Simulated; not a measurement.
# Optical response of K2S

Aim: the dielectric function of K2S, and the optical constants that follow from it.

Main program and level: unnamed code; DFT, PBE, plane-wave PAW, default files, scalar-relativistic, independent-particle optical response without local fields.

## 1. The structure

The structure is cubic, space group Fm-3m (No. 225). The conventional cell has a = 7.391 Å, b = 7.391 Å, c = 7.391 Å, α = 90.00°, β = 90.00°, γ = 90.00°. Nearest to K lie 4 S at 3.20 Å. Nearest to S lie 8 K at 3.20 Å. Farther neighbours and most contacts between anions are not listed.

## 2. Ground state and bands

The self-consistent density comes first; it also tells whether there is a gap, which decides the occupations and the need for a Drude term.

This step: DFT, PBE, plane-wave PAW, default files, scalar-relativistic, ground state.

input.yaml reads:

```yaml
crystal:
  lattice:
    - [0.0, 3.6955, 3.6955]
    - [3.6955, 0.0, 3.6955]
    - [3.6955, 3.6955, 0.0]
  atoms:
    - { symbol: K, position: [0.75, 0.75, 0.75] }
    - { symbol: K, position: [0.25, 0.25, 0.25] }
    - { symbol: S, position: [0.0, 0.0, 0.0] }
kpoints:
  mp_grid: { grid: [5, 5, 5] }
  band_path:
    path:
      - [[0.0, 0.0, 0.0], [0.5, 0.0, 0.5], [0.5, 0.25, 0.75], [0.375, 0.375, 0.75], [0.0, 0.0, 0.0], [0.5, 0.5, 0.5], [0.625, 0.25, 0.625], [0.5, 0.25, 0.75], [0.5, 0.5, 0.5], [0.375, 0.375, 0.75]]
      - [[0.625, 0.25, 0.625], [0.5, 0.0, 0.5]]
    npoints: 6
scf:
  occupations: { method: fermi_dirac, width: 0.05 }
  n_extra_bands: 7
hamiltonian:
  xc: pbe
  pseudopotentials: { kind: paw }
output:
  forces: true
  stress: true
  populations: true
  write_bands: true
  write_density: true
  write_potential: true
  elf: true
  volumetric_format: npy
```

Run with:

```sh
dft run input.yaml --threads 4 --pin off --max-ram 8192MiB --backend cpu --events-out ev --progress --plain --runs-dir out
```

Numbers of over 12 decimals in the logs are rounded to 6 here.

Output:

```text
scf.n_extra_bands = 7 over 12 filled bands (N_el = 24.0): the run solves 19 bands
Engine: dft, aarch64-unknown-linux-gnu
Pseudopotentials: kind: paw
Pseudopotential: K, paw, valence charge 9, recommended cutoff 420 eV (normal), K.paw
Pseudopotential: S, paw, valence charge 6, recommended cutoff 420 eV (normal), S.paw
Functional definition: PBE
  parameter kappa = 0.804
  parameter beta = 0.066725
  exchange = pbe_x(kappa = kappa, mu = beta*pi^2/3)
  correlation = pbe_c(beta = beta)
Crystal: 3 atoms, lattice volume = 100.937 Å³
Basis set: ecut = 420 eV, 1989 PW (Γ), exchange–correlation on 72×72×72 points (8 copies of the dense FFT grid, shifted against one another)
Bands: 19, of which v1, the nominal top of the filled ones, is band 12 counted from 1 (11 counted from 0)
Symmetry: 48 space group operations
Space group: Fm-3m (ITA 225), of the structure as read, at distance tolerance 4.7e-5 Å
k-points: 10 of 125
Non-local potential: K, projectors of the file, l = 0: 3, l = 1: 2, l = 2: 2
Non-local potential: S, projectors of the file, l = 0: 2, l = 1: 2, l = 2: 2
PAW form: soft (Blöchl's): semilocal exchange-correlation on the pseudo side does not see the compensation charge
PAW one-centre angular grid: K, 110 points (default); XC on 64 Gauss nodes
PAW one-centre angular grid: S, 110 points (default); XC on 64 Gauss nodes
Initial density: superposition of atomic densities (neutral atoms: chi_scale 0, normalization atom), corrected by the library's trained network
Initial wavefunctions: pseudopotential atomic-orbital guess
Functional: x = pbe(κ = 0.804, μ = 0.219515), c = pbe(β = 0.066725)
SCF iter   1: F=—  HF=-3980.855398 eV  |F-HF|=—  |Δ(HF+E_count)|=         —  Δρ=6.49e-4  dr2=9.20e-4  ethr=1.77e-3  ⟨swp⟩=5.6  Hψ=990  notcnv=0  defer=1
preconditioner: auto → none  [insulator: Δε(μ)=2.423 eV  Ē_g=14.960 eV  σ=0.050 eV  W_gap=1.00  n_scr=14 (ndim 8)  ℏωp=16.5 eV  f_vac=0.137  D(μ)=0.00/eV (n_scr^D=0)  ε∞_Penn≈2.2]
SCF iter   2: F=—  HF=-3980.854469 eV  |F-HF|=—  |Δ(HF+E_count)|=   9.30e-4  Δρ=5.39e-4  dr2=5.24e-4  ethr=3.83e-6  ⟨swp⟩=2.0  Hψ=377  notcnv=0  defer=8
SCF iter   3: F=—  HF=-3980.854340 eV  |F-HF|=—  |Δ(HF+E_count)|=   1.29e-4  Δρ=1.69e-4  dr2=3.10e-5  ethr=2.18e-6  ⟨swp⟩=2.0  Hψ=200  notcnv=0  defer=8
SCF iter   4: F=—  HF=-3980.854347 eV  |F-HF|=—  |Δ(HF+E_count)|=   7.19e-6  Δρ=1.71e-4  dr2=4.73e-5  ethr=1.29e-7  ⟨swp⟩=2.9  Hψ=272  notcnv=0  defer=8
SCF iter   5: F=—  HF=-3980.854334 eV  |F-HF|=—  |Δ(HF+E_count)|=   1.30e-5  Δρ=3.70e-5  dr2=1.73e-6  ethr=1.29e-7  ⟨swp⟩=2.0  Hψ=204  notcnv=0  defer=8
SCF iter   6: F=—  HF=-3980.854333 eV  |F-HF|=—  |Δ(HF+E_count)|=   3.36e-7  Δρ=1.38e-5  dr2=2.67e-7  ethr=7.23e-9  ⟨swp⟩=1.9  Hψ=189  notcnv=0  defer=8
SCF iter   7: F=-3980.854333 eV  HF=-3980.854333 eV  |F-HF|=4.02e-10  |Δ(HF+E_count)|=   6.48e-8  Δρ=7.43e-7  dr2=6.62e-10  ethr=4.17e-10  ⟨swp⟩=12.5  Hψ=1280  notcnv=0
SCF 1 converged in 7 iterations: F = -3980.854333 eV  dr2 = 6.62e-10
  greatest PAW one-centre occupation: 0.988 electrons in one spin orbital (limit 2), on the K atom at site 1 (counted from 0), in its partial waves of l = 0
NSCF: frozen V_eff on 62 k-points
SCF converged after 7 iterations
Free energy (F): -3980.854333 eV
Harris-Foulkes:  -3980.854333 eV  (|F-HF|=4.02e-10)
Internal energy: -3980.854333 eV  (E = F + TS)
E sigma→0 (E₀):  -3980.854333 eV
Fermi energy:    3.949732 eV
--- Per-component energies (eV) ---
  E_band       = -225.939344
  E_kinetic    = 616.114880
  E_local      = -1371.734147  (includes V_loc(G=0)·N_el)
  E_nonlocal   = 53.744117
  E_hartree    = 478.772312
  E_xc         = -368.704990
  E_vxc        = -418.849200  (∫ρ·V_xc dr)
  E_paw        = -2164.017179  (= ΣΔE_a)
  E_vpaw       = -62.759936  (= ΣTr[D̂ρ^β])
  E_aug_tail   = -0.000005  (compensation charges beyond the density's cutoff)
  E_ewald      = -1225.029321
  E_smearing   = -0.000000  (= −TS)
  E_closure    = 0.000000  (closes the sum)
  Σ components = -3980.854333   (vs F -3980.854333, Δ=0.00e0)
--- Forces (eV/Å), atoms counted from 1 ---
  atom   1  K      0.00000000     0.00000000    -0.00000000
  atom   2  K     -0.00000000    -0.00000000     0.00000000
  atom   3  S     -0.00000000     0.00000000     0.00000000
  max |Σ_I F_I| component: 4.63e-18 eV/Å
--- Stress (GPa, compression-positive) ---
        0.565104      -0.000000      -0.000000
       -0.000000       0.565104       0.000000
       -0.000000       0.000000       0.565104
  P = ⅓ Tr σ = 0.5651 GPa (5.651 kbar)
--- Band table (eV; the first three rows and the last of 10) ---
  k-point 0: bands = [... 8 lower, -6.9670, 2.4487, 2.4487, 2.4487, 5.0464, 8.1154, 8.1154, 10.1315, ... 3 higher]
  k-point 1: bands = [... 8 lower, -6.8930, 2.2263, 2.4940, 2.4940, 5.7902, 8.1808, 8.1808, 9.4049, ... 3 higher]
  k-point 2: bands = [... 8 lower, -6.7823, 2.0481, 2.5680, 2.5680, 6.9743, 8.1661, 8.4094, 8.4094, ... 3 higher]
  k-point 9: bands = [... 8 lower, -6.7293, 2.1430, 2.4006, 2.6235, 6.4815, 8.4065, 8.4339, 9.0821, ... 3 higher]
--- Löwdin populations: 3 sites ---
  site symbol       q [e]
     0      K      8.2973
     1      K      8.2973
     2      S      7.2495
  spilling = 0.006495 (of n_electrons = 24.000000)
```

Elapsed: 1.1 s, on 4 threads of Arm Neoverse V1, shared host; peak memory 0.34 GiB.

The column dr2 measures how far the density is from self-consistency, as an energy; F and HF (Harris–Foulkes) agree once it is small.

This step gave:

* free energy: -3980.8543 eV
* Fermi energy: 3.950 eV
* gap by band count: 2.406 eV
* electrons: 24
* symmetry operations: 48
* pressure: 0.5651 GPa
* gap on the k-mesh: 2.406 eV
* volume: 100.9 Å³
* gap on the path: 2.396 eV
* least direct gap on the path: 2.598 eV

There is a gap, 2.40 eV on the path, so no carriers' term is needed. The cell is left with a pressure of 0.6 GPa, as it stands unrelaxed at this level.

The electronic bands at the labelled points (eV, zero at the Fermi level; v1 is the highest filled band, c1 the lowest empty one):

```csv
point,v4,v3,v2,v1,c1,c2,c3,c4
Γ,-10.92,-1.50,-1.50,-1.50,1.10,4.17,4.17,6.18
halfway,-10.78,-1.89,-1.40,-1.40,2.39,3.71,4.63,5.22
X,-10.67,-2.05,-1.30,-1.30,2.22,4.00,5.32,5.32
halfway,-10.67,-1.94,-1.41,-1.31,2.31,4.12,4.98,5.53
W,-10.67,-1.68,-1.68,-1.31,2.42,4.48,4.48,5.44
halfway,-10.67,-1.80,-1.56,-1.31,2.43,4.26,4.77,5.42
K,-10.67,-1.85,-1.51,-1.31,2.44,4.17,5.02,5.42
halfway,-10.77,-1.81,-1.46,-1.42,2.50,4.11,4.27,5.47
Γ,-10.92,-1.50,-1.50,-1.50,1.10,4.17,4.17,6.18
halfway,-10.81,-1.79,-1.44,-1.44,2.15,4.28,4.28,5.18
L,-10.71,-1.92,-1.37,-1.37,3.43,3.74,4.52,4.52
halfway,-10.70,-1.83,-1.50,-1.35,2.90,4.09,4.73,4.77
U,-10.67,-1.85,-1.51,-1.31,2.44,4.17,5.02,5.42
halfway,-10.67,-1.80,-1.56,-1.31,2.43,4.26,4.77,5.42
W,-10.67,-1.68,-1.68,-1.31,2.42,4.48,4.48,5.44
halfway,-10.69,-1.80,-1.53,-1.34,2.80,4.18,4.68,4.85
L,-10.71,-1.92,-1.37,-1.37,3.43,3.74,4.52,4.52
halfway,-10.70,-1.83,-1.50,-1.35,2.90,4.09,4.73,4.77
K,-10.67,-1.85,-1.51,-1.31,2.44,4.17,5.02,5.42
jump to U,-10.67,-1.85,-1.51,-1.31,2.44,4.17,5.02,5.42
halfway,-10.67,-2.00,-1.36,-1.30,2.27,4.06,5.20,5.35
X,-10.67,-2.05,-1.30,-1.30,2.22,4.00,5.32,5.32
```

The electronic bands as a text plot (rows in eV, shown from -9.3 to 6.1 only):

```
    5.8 | ++++     ++++++ ++++++++ +++     ++++ ++++++++  +++ ++
    5.2 |    +++++++ ++++++++++       +      +++++++++      +++++
    4.5 | +++++++   ++++   +++++    +++++++++++ +++++++++++++
    3.9 |+++++++++++    ++++++++++++    +++++  +     +++++++ ++++
    3.2 |                               ++++          +++++
    2.6 |    ++++   +++++++++++        +    ++++++++++     ++++
    2.0 |  ++    +++           +    +++                        ++
    1.3 |++                     ++++
    0.7 |
    0.0 |
   -0.6 |
   -1.3 |********************************************************
   -1.9 |  *********************    *****************************
   -2.5 |
   -3.2 |
   -3.8 |
   -4.5 |
   -5.1 |
   -5.8 |
   -6.4 |
   -7.0 |
   -7.7 |
   -8.3 |
   -9.0 |
         Γ       X    W  K        Γ      L     U  W     L   K|U X
```

ELF in the ac plane of a cell with a along [110], b along [-110] and c along [001] of the cube at fractional y = 0.000, with atoms of K and S within 0.2 Å of it. It is the smooth field of the valence electrons, not physical close to the nuclei.

Values, 11 rows by 16 columns, each cell a mean:
```
0.60 0.82 0.36 0.09 0.12 0.23 0.75 0.68 0.60 0.82 0.36 0.09 0.12 0.23 0.75 0.68
0.82 0.54 0.19 0.70 0.76 0.31 0.39 0.79 0.82 0.54 0.19 0.70 0.76 0.31 0.39 0.79
0.52 0.14 0.48 0.80 0.75 0.66 0.12 0.44 0.52 0.14 0.48 0.80 0.75 0.66 0.12 0.44
0.11 0.03 0.41 0.82 0.84 0.58 0.05 0.08 0.11 0.03 0.41 0.82 0.84 0.58 0.05 0.08
0.01 0.01 0.06 0.24 0.28 0.09 0.01 0.01 0.01 0.01 0.06 0.24 0.28 0.09 0.01 0.01
0.01 0.01 0.01 0.01 0.02 0.01 0.01 0.01 0.01 0.01 0.01 0.01 0.02 0.01 0.01 0.01
0.02 0.01 0.11 0.42 0.47 0.20 0.02 0.01 0.02 0.01 0.11 0.42 0.47 0.20 0.02 0.01
0.19 0.04 0.47 0.84 0.82 0.65 0.07 0.14 0.19 0.04 0.47 0.84 0.82 0.65 0.07 0.14
0.62 0.22 0.43 0.81 0.79 0.61 0.13 0.56 0.62 0.22 0.43 0.81 0.79 0.61 0.13 0.56
0.83 0.64 0.20 0.54 0.62 0.20 0.50 0.83 0.83 0.64 0.20 0.54 0.62 0.20 0.50 0.83
0.43 0.82 0.45 0.06 0.04 0.29 0.80 0.59 0.43 0.82 0.45 0.06 0.04 0.29 0.80 0.59
```

Valence density in the ac plane of a cell with a along [110], b along [-110] and c along [001] of the cube at fractional y = 0.000, with atoms of K and S within 0.2 Å of it. It is the smooth field of the valence electrons, not physical close to the nuclei.

Ten even steps from '0' (0.0 e/Å³) to '9' (4.2 e/Å³), each cell a mean:
```
12100000000012122100000000122
22100000000012221000000000012
10000012100000110000122100001
00000257520000000001377310000
00000389830000000001699610000
00000389730000000001599510000
00000135310000000000244200000
00000001000000000000011000000
00000000000000000000000000000
00000000000000000000000000000
00000000000000000000000000000
00000000000000000000000000000
00000012100000000000122100000
00000257520000000001477310000
00000389830000000001699610000
00000379730000000001599510000
00000135310000000000244200000
11000001000001111000011000011
22100000000012222000000000022
02100000000012012100000000121
```

## 3. Spectrum

The spectrum is a sum over vertical transitions between filled and empty bands at the fixed density, so many empty bands are needed.

This step: DFT, PBE, plane-wave PAW, default files, scalar-relativistic, independent-particle optical response without local fields.

input.yaml, the sections that differ from step 2:

```yaml
kpoints:
  mp_grid: { grid: [5, 5, 5] }
scf:
  occupations: { method: fixed }
output:
  optics:
    e_range: [0, 22]
    de: 0.05
    sigma: 0.1
    nscf_kmesh: { grid: [8, 8, 8] }
    bands: { spectra_wanted_up_to: 22 }
# crystal, hamiltonian: as in step 2
```

Output:

```text
[...]
Crystal: 3 atoms, lattice volume = 100.937 Å³
Basis set: ecut = 420 eV, 1989 PW (Γ)
Bands: 16, of which v1, the nominal top of the filled ones, is band 12 counted from 1 (11 counted from 0)
Symmetry: 48 space group operations
[...]
k-points: 10 of 125
[...]
SCF iter   1: F=—  HF=-3980.855056 eV  |F-HF|=—  |Δ(HF+E_count)|=         —  Δρ=5.82e-4  dr2=7.55e-4  ethr=1.77e-3  ⟨swp⟩=4.7  Hψ=732  notcnv=0  defer=16
[...]
SCF iter   8: F=-3980.854371 eV  HF=-3980.854371 eV  |F-HF|=1.36e-12  |Δ(HF+E_count)|=  8.87e-11  Δρ=7.23e-8  dr2=8.87e-12  ethr=1.00e-12  ⟨swp⟩=4.4  Hψ=762  notcnv=0
SCF 1 converged in 8 iterations: F = -3980.854371 eV  dr2 = 8.87e-12
[...]
NSCF: frozen V_eff on 29 k-points
output.optics: what the bands over the 60 summed would add to eps1, eps2 and the energy-loss function is held between a lower and an upper bound (5 Lanczos steps). eps1, eps2 and their loss function (loss_summed_bands) are given on every row as the summed bands alone make them. Along an axis, on a row where the two bounds hold the loss function to about 1 % of the greater of itself and 0.5 % of |1/eps|, its cell (loss_completed) is given, with the completed eps1 and eps2 that it is formed of (a cell that is left empty reads nan in the table and null in the record). The two bounds hold it so along every axis on all 441 rows up to 22.000 eV. [rest of the remark cut]
SCF converged after 8 iterations
Free energy (F): -3980.854371 eV
[...]
Internal energy: -3980.854371 eV  (E = F + TS)
E sigma→0 (E₀):  -3980.854371 eV
Fermi energy:    2.640770 eV
[...]
--- Band table (eV; the first three rows and the last of 10) ---
  k-point 0: bands = [... 8 lower, -6.9670, 2.4487, 2.4487, 2.4487, 5.0464, 8.1154, 8.1154, 10.1314]
  k-point 1: bands = [... 8 lower, -6.8930, 2.2263, 2.4940, 2.4940, 5.7902, 8.1808, 8.1808, 9.4049]
  k-point 2: bands = [... 8 lower, -6.7823, 2.0481, 2.5680, 2.5680, 6.9743, 8.1661, 8.4094, 8.4094]
  k-point 9: bands = [... 8 lower, -6.7293, 2.1431, 2.4006, 2.6235, 6.4815, 8.4066, 8.4339, 9.0821]
```

Run time: 10 s. Hardware: 4 threads; peak memory 0.85 GiB; 37 s of CPU time.

Numbers from this step:

* electronic dielectric constant ε∞, mean over x, y and z (by symmetry where fewer were run): 3.504
* absorption onset, first axis (α over 10⁴ cm⁻¹, or the direct gap if that lies higher): 2.598 eV
* main peak of Im epsilon, first axis: 5.507 eV
* centre of weight of the strongest loss peak in the window: 9.773 eV
* photocurrent from vertical transitions in a film 500 nm thick on a perfect mirror (two passes), AM1.5G, no front reflection, all carriers collected: 4.903 mA/cm²
* least direct gap on the mesh: 2.598 eV
* bands summed: 60
* spectra valid up to: 27.50 eV
* program's estimate of the k-sum error in Im epsilon: 0.16 %
* electrons in the f-sum: 18.30

The Im ε, any direction has structure finer than the step of the table below, so its rows give means over 1 eV, whole bins alone (the curve runs from 0 to 22 eV). Peaks (eV: height): 4.3: 5.76, 5.5: 7.32, 8.6: 4.37, 11.9: 1.52, 18.1: 2.13, 20.9: 2.58.

The Im ε, any direction by photon energy; means over each step:

photon energy (eV), Im ε, any direction and a bar:
```
        1       0.00 
        2       0.00 
        3       0.91 ######
        4       3.48 ######################
        5       1.80 ###########
        6       4.78 ##############################
        7       1.67 ###########
        8       2.79 ##################
        9       1.85 ############
       10       0.47 ###
       11       0.46 ###
       12       1.16 #######
       13       0.86 #####
       14       0.39 ##
       15       0.25 ##
       16       0.19 #
       17       0.38 ##
       18       1.19 #######
       19       1.11 #######
       20       1.52 ##########
       21       1.77 ###########
```

Re ε, any direction against photon energy:

photon energy (eV), Re ε, any direction and a bar from the least value:
```
        0       3.50 ########################
        1       3.60 ########################
        2       3.98 ##########################
        3       4.87 ##############################
        4       4.73 #############################
        5       4.19 ###########################
        6       0.65 ##########
        7       1.28 #############
        8       1.78 ###############
        9      -1.48 
       10       0.28 ########
       11       1.24 #############
       12       0.56 ##########
       13       0.75 ###########
       14       0.76 ###########
       15       0.95 ############
       16       1.36 #############
       17       1.24 #############
       18       2.38 ##################
       19       0.89 ###########
       20       1.59 ##############
       21       0.14 ########
       22       0.80 ###########
```

The reflectivity at normal incidence, any direction has structure finer than the step of the table below, so its rows give means over 1 eV, whole bins alone (the curve runs from 0 to 22 eV). Peaks (eV: height): 4.3: 27.4, 5.5: 30.6, 9.1: 50.8, 12.0: 9.87, 18.1: 11.1, 21.2: 25.2.

Table of reflectivity at normal incidence, any direction by photon energy; means over each step:

```csv
photon energy (eV),"reflectivity at normal incidence, any direction (%)"
1,9.62
2,11.2
3,14.9
4,21.1
5,14.9
6,27.7
7,13.1
8,15.3
9,36.8
10,10.3
11,1.81
12,6.80
13,5.79
14,2.32
15,0.507
16,0.976
17,1.89
18,7.38
19,5.73
20,8.16
21,16.6
```

Table of refractive index n and extinction k by photon energy:

```csv
photon energy (eV),n,k
0,1.87,0
1,1.90,0
2,1.99,0
3,2.22,0.230
4,2.32,0.797
5,2.05,0.0237
6,1.69,1.48
7,1.20,0.389
8,1.55,0.778
9,0.505,1.32
10,0.618,0.326
11,1.12,0.120
12,0.999,0.661
13,1.00,0.498
14,0.888,0.173
15,0.984,0.117
16,1.17,0.0557
17,1.13,0.162
18,1.66,0.605
19,1.06,0.487
20,1.43,0.670
21,1.13,1.07
22,1.10,0.642
```

Values under 1 per cm are given as 1. The absorption coefficient, any direction by photon energy:

photon energy (eV), log10 absorption coefficient, any direction (1/cm) and a bar:
```
     0.00        0.0 
     1.00        0.0 
     2.00        0.0 
     3.00        4.8 #######################
     4.00        5.5 ##########################
     5.00        4.1 ###################
     6.00        6.0 ############################
     7.00        5.4 ##########################
     8.00        5.8 ###########################
     9.00        6.1 #############################
    10.00        5.5 ##########################
    11.00        5.1 ########################
    12.00        5.9 ############################
    13.00        5.8 ###########################
    14.00        5.4 #########################
    15.00        5.2 #########################
    16.00        5.0 #######################
    17.00        5.4 ##########################
    18.00        6.0 #############################
    19.00        6.0 ############################
    20.00        6.1 #############################
    21.00        6.4 ##############################
    22.00        6.2 #############################
```

At chosen wavelengths:

```csv
wavelength (nm),n,k,R (%),1/α
1550,1.89,0.000,9.4,over 1 mm
1064,1.91,0.000,9.7,over 1 mm
800,1.94,0.000,10.2,over 1 mm
633,1.99,0.000,10.9,over 1 mm
532,2.07,0.000,12.1,over 1 mm
405,2.22,0.243,14.8,133 nm
248,2.05,0.024,11.8,830 nm
```

Rows near the edge hang on the gap, which this functional as a rule makes too small, and phonon-assisted absorption is left out.

A film 1 µm thick would pass 76 % of daylight and look yellow in transmission (x = 0.415, y = 0.504). A larger true gap would move the edge to shorter wavelengths and change the colour.

The f-sum over the summed bands holds 18.3 of the cell's 24 electrons outside the frozen cores, 16 of which lie in bands more than 12 eV below the Fermi level, whose transitions come at higher energies. Up to 22 eV the strength has a mean oscillator energy of 8.7 eV, well above the main peak, so higher transitions carry much of it.

[end of part 1 of 2]

[Logs are printed without paths, hosts, clocks, repeated set-up lines and the standing remarks that a program may print on its own settings, such as how far it seeks lower states.]

[Hosts, paths, dates, database ids (printed as entryN), source tags and the programs' standing remarks are cut or masked in the printed files.]
